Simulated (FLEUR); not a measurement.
# Collinear magnetic orders of MnRh with FLEUR, part 2 of 2

Wanted: the moments of MnRh and the energy of each order that was tried.

FLEUR MaX-R8.1; PBE; all-electron FLAPW, Dirac cores, scalar-relativistic bands.

So far. Step 5 (Order 4, typed as antiferro q=(0,0,1/2) +-): It lies 104 meV a seeded atom over the first start, and its largest moment is 3.65 μB against 3.54 μB. Step 6 (Start 5: no spin polarisation): It lies 1290 meV a seeded atom over the first start.

## (8) Spin–orbit coupling, moments along [001]

Spin–orbit coupling ties the spins to the lattice and lets orbital moments form.

A new self-consistent run of the start ferro +, with the moments along z.

Input file inp.xml:

```
<?xml version="1.0" encoding="UTF-8" standalone="no"?>
<fleurInput fleurInputVersion="0.39">
   <comment>
      MnRh
   </comment>
   <calculationSetup>
      <cutoffs Kmax="3.6" Gmax="10.8" GmaxXC="10.8" numbands="70"/>
      <scfLoop itmax="90" minDistance="0.00001" maxIterBroyd="15" imix="Anderson" alpha="0.05" precondParam="0.0" spinf="2.0" sdNocoIR="T"/>
      <coreElectrons ctail="T" frcor="F" kcrel="0" coretail_lmax="0"/>
      <xcFunctional name="pbe" relativisticCorrections="F"/>
      <magnetism jspins="2"/>
      <soc l_soc="T" theta="0.0" phi="0.0" spav="F"/>
      <expertModes spex="0" secvar="F"/>
      <geometryOptimization l_f="F" forcealpha="1.0" forcemix="BFGS" epsdisp="0.00001" epsforce="0.00001"/>
      <ldaU l_linMix="F" mixParam="0.05" spinf="1.0"/>
   </calculationSetup>
   <cell>
      <bzIntegration valenceElectrons="30.0" mode="hist" fermiSmearingEnergy="0.00110248">
         <kPointListSelection listName="default-1"/>
         <xi:include xmlns:xi="http://www.w3.org/2001/XInclude" href="kpts.xml"> </xi:include>
      </bzIntegration>
      <xi:include xmlns:xi="http://www.w3.org/2001/XInclude" href="sym.xml"> </xi:include>
      <bulkLattice scale="1.0">
         <bravaisMatrix>
            <row-1>    5.7523263232824000     0.0000000000000000     0.0000000000000000</row-1>
            <row-2>    0.0000000000000000     5.7523263232824000     0.0000000000000000</row-2>
            <row-3>    0.0000000000000000     0.0000000000000000     5.7523263232824000</row-3>
         </bravaisMatrix>
      </bulkLattice>
   </cell>
   <atomSpecies>
      <species name="Manganese 3.500" element="Mn" atomicNumber="25">
         <mtSphere radius="2.43" gridPoints="803" logIncrement="0.015"/>
         <atomicCutoffs lmax="10" lnonsphr="8"/>
         <electronConfig flipSpins="F">
            <coreConfig>(1s1/2) (2s1/2) (2p1/2) (2p3/2)</coreConfig>
            <valenceConfig>(3s1/2) (3p1/2) (3p3/2) (4s1/2) (3d3/2) (3d5/2)</valenceConfig>
            <stateOccupation state="(3d3/2)" spinUp="1.25" spinDown="0.75"/>
            <stateOccupation state="(3d5/2)" spinUp="3.0" spinDown="0.0"/>
         </electronConfig>
         <energyParameters s="4" p="4" d="3" f="4"/>
         <lo type="SCLO" l="0" n="3" eDeriv="0"/>
         <lo type="SCLO" l="1" n="3" eDeriv="0"/>
      </species>
      <species name="Rhodium (Rh)" element="Rh" atomicNumber="45">
         <mtSphere radius="2.43" gridPoints="803" logIncrement="0.016"/>
         <atomicCutoffs lmax="10" lnonsphr="8"/>
         <electronConfig flipSpins="F">
            <coreConfig>(1s1/2) (2s1/2) (2p1/2) (2p3/2) (3s1/2) (3p1/2) (3p3/2) (4s1/2) (3d3/2) (3d5/2)</coreConfig>
            <valenceConfig>(4p1/2) (4p3/2) (5s1/2) (4d3/2) (4d5/2)</valenceConfig>
            <stateOccupation state="(5s1/2)" spinUp="0.500000" spinDown="0.500000"/>
            <stateOccupation state="(4d3/2)" spinUp="1.600000" spinDown="1.600000"/>
            <stateOccupation state="(4d5/2)" spinUp="2.400000" spinDown="2.400000"/>
         </electronConfig>
         <energyParameters s="5" p="5" d="4" f="4"/>
         <lo type="SCLO" l="1" n="4" eDeriv="0"/>
      </species>
   </atomSpecies>
   <atomGroups>
      <atomGroup species="Manganese 3.500">
         <relPos label="                   1">.0000000000 .0000000000 .0000000000</relPos>
         <force calculate="T" relaxXYZ="TTT"/>
      </atomGroup>
      <atomGroup species="Rhodium (Rh)">
         <relPos label="                   2">1.000/2.000 1.000/2.000 1.000/2.000</relPos>
         <force calculate="T" relaxXYZ="TTT"/>
      </atomGroup>
   </atomGroups>
   <output dos="F" band="F" slice="F">
      <bandDOS minEnergy="-.5*Htr" maxEnergy="0.5*Htr" sigma="0.015" storeEVData="T"/>
      <plotting iplot="0" polar="F">
         <plot TwoD="T" vec1="  1.0  0.0  0.0" vec2="  0.0  1.0  0.0" vec3="  0.0  0.0  1.0" zero="  0.0  0.0  0.0" file="plot"/>
      </plotting>
      <moessbauerParams electricFieldGradient="F" isomerShift="F" coreHyperfine="F" valenceHyperfine="F"/>
   </output>
</fleurInput>
```

Input file crystal.txt:

```
MnRh
&input film=F cartesian=F /
3.04400000000  0.00000000000  0.00000000000
0.00000000000  3.04400000000  0.00000000000
0.00000000000  0.00000000000  3.04400000000
1.8897261246
1.0 1.0 1.0

2
25 0.00000000000  0.00000000000  0.00000000000 : 3.500
45 0.50000000000  0.50000000000  0.50000000000

&soc 0.0000000 0.0000000 /
&kpt div1=10 div2=10 div3=10 gamma=T /
```

On the command line:

```bash
> OMP_NUM_THREADS=1 inpgen -f crystal.txt > inpgen.log  # inp.xml is then edited as shown
> OMP_NUM_THREADS=1 mpirun -n 4 fleur_MPI > fleur.log
```

Wall time 79 s (4 MPI ranks of Intel Xeon 6975P-C (Granite Rapids), shared host); peak memory 0.43 GiB; 5.2 min of CPU time.

Read from the output:

```yaml
free_energy: -161742.9042 eV
program_s_band_gap_on_this_mesh_in_a_metal_only_a_level_spacing: 0 eV
magnetization: 4.115 μB
final_state: ferromagnetic
largest_moment: 3.539 μB
orbital_moment_along_the_spin: 0.02324 μB
```

Orbital moment in the sphere, along the spin axis by atom:

```csv
atom,"orbital moment in the sphere, along the spin axis (μB)"
Mn1,0.0232
Rh2,0.0058
```

## (9) Spin–orbit coupling, moments along [111]

A second axis gives the anisotropy from total energies, the dearer way.

A new self-consistent run of the start ferro +; the cell is turned so that this axis lies along z.

inp.xml, as its differences from that of step 8:

```diff
@@ -24,5 +24,5 @@
          <bravaisMatrix>
-            <row-1>    5.7523263232824000     0.0000000000000000     0.0000000000000000</row-1>
-            <row-2>    0.0000000000000000     5.7523263232824000     0.0000000000000000</row-2>
-            <row-3>    0.0000000000000000     0.0000000000000000     5.7523263232824000</row-3>
+            <row-1>    4.5367167362528820    -1.2156095857634008     3.3211071504894814</row-1>
+            <row-2>   -1.2156095857634008     4.5367167362528820     3.3211071504894814</row-2>
+            <row-3>   -3.3211071504894814    -3.3211071504894814     3.3211071504894814</row-3>
          </bravaisMatrix>
```

Input file crystal.txt:

```
MnRh
&input film=F cartesian=F /
2.40072710918  -0.64327289015  1.75745421903
-0.64327289015  2.40072710918  1.75745421903
-1.75745421903  -1.75745421903  1.75745421903
1.8897261246
1.0 1.0 1.0

2
25 0.00000000000  0.00000000000  0.00000000000 : 3.500
45 0.50000000000  0.50000000000  0.50000000000

&soc 0.0000000 0.0000000 /
&kpt div1=10 div2=10 div3=10 gamma=T /
```

It took 84 s on 4 MPI ranks; peak memory 0.43 GiB; 5.6 min of CPU time.

This step gave:

```
free energy                                                       : -161742.9042 eV
program's band gap on this mesh (in a metal only a level spacing) : 0 eV
magnetization                                                     : 4.115 μB
final state                                                       : ferromagnetic
largest moment                                                    : 3.539 μB
orbital moment along the spin                                     : 0.02291 μB
```

Orbital moment in the sphere, along the spin axis by atom:

```csv
atom,"orbital moment in the sphere, along the spin axis (μB)"
Mn1,0.0229
Rh2,0.0058
```

## (10) Self-consistent anisotropy

Spin orbit runs, by row:

```csv
axis,state,energy less the first axis' (meV a primitive cell),largest spin moment (μB),its orbital moment along the spin (μB),CPU time (s)
[001],ferromagnetic,0,3.539,0.02324,313.8
[111],ferromagnetic,-3.86e-4,3.539,0.02291,336
```

## (11) Summary of results

```yaml
lowest_state_found: ferromagnetic (typed ferro +)
largest_site_spin_moment: 3.54 μB
next_finished_state: antiferromagnetic, 17.5 meV a seeded atom higher
energy_gained_by_spin_polarisation: 1290 meV a seeded atom
orbital_moment_on_the_atom_of_largest_spin_along_its_spin_spin_orbit_run: 0.0232 μB
```

**Reading.** The lowest state found is ferromagnetic, reached from the start ferro +, with moments up to 3.54 μB. The next finished state costs 17 meV a seeded atom. Forming the largest moments gains far more than ordering them, so they should outlast the ordering temperature. On the atom of largest spin the orbital moment is almost quenched. The self-consistent energies of the axes differ by less than this mesh resolves. Only 5 starts were tried; other patterns of signs, canted and longer-period orders were not.

[Logs and program files are shortened in this print: banners, set-up blocks, solver, clock and traceback lines can be left out without a mark of their own.]

[Logs are printed without paths, hosts, clocks, repeated set-up lines and the standing remarks that a program may print on its own settings, such as how far it seeks lower states.]

[Hosts, paths, dates, database ids (printed as entryN), source tags and the programs' standing remarks are cut or masked in the printed files.]

[Where a cell is said to come from a database of computed structures, the database is the Materials Project.]
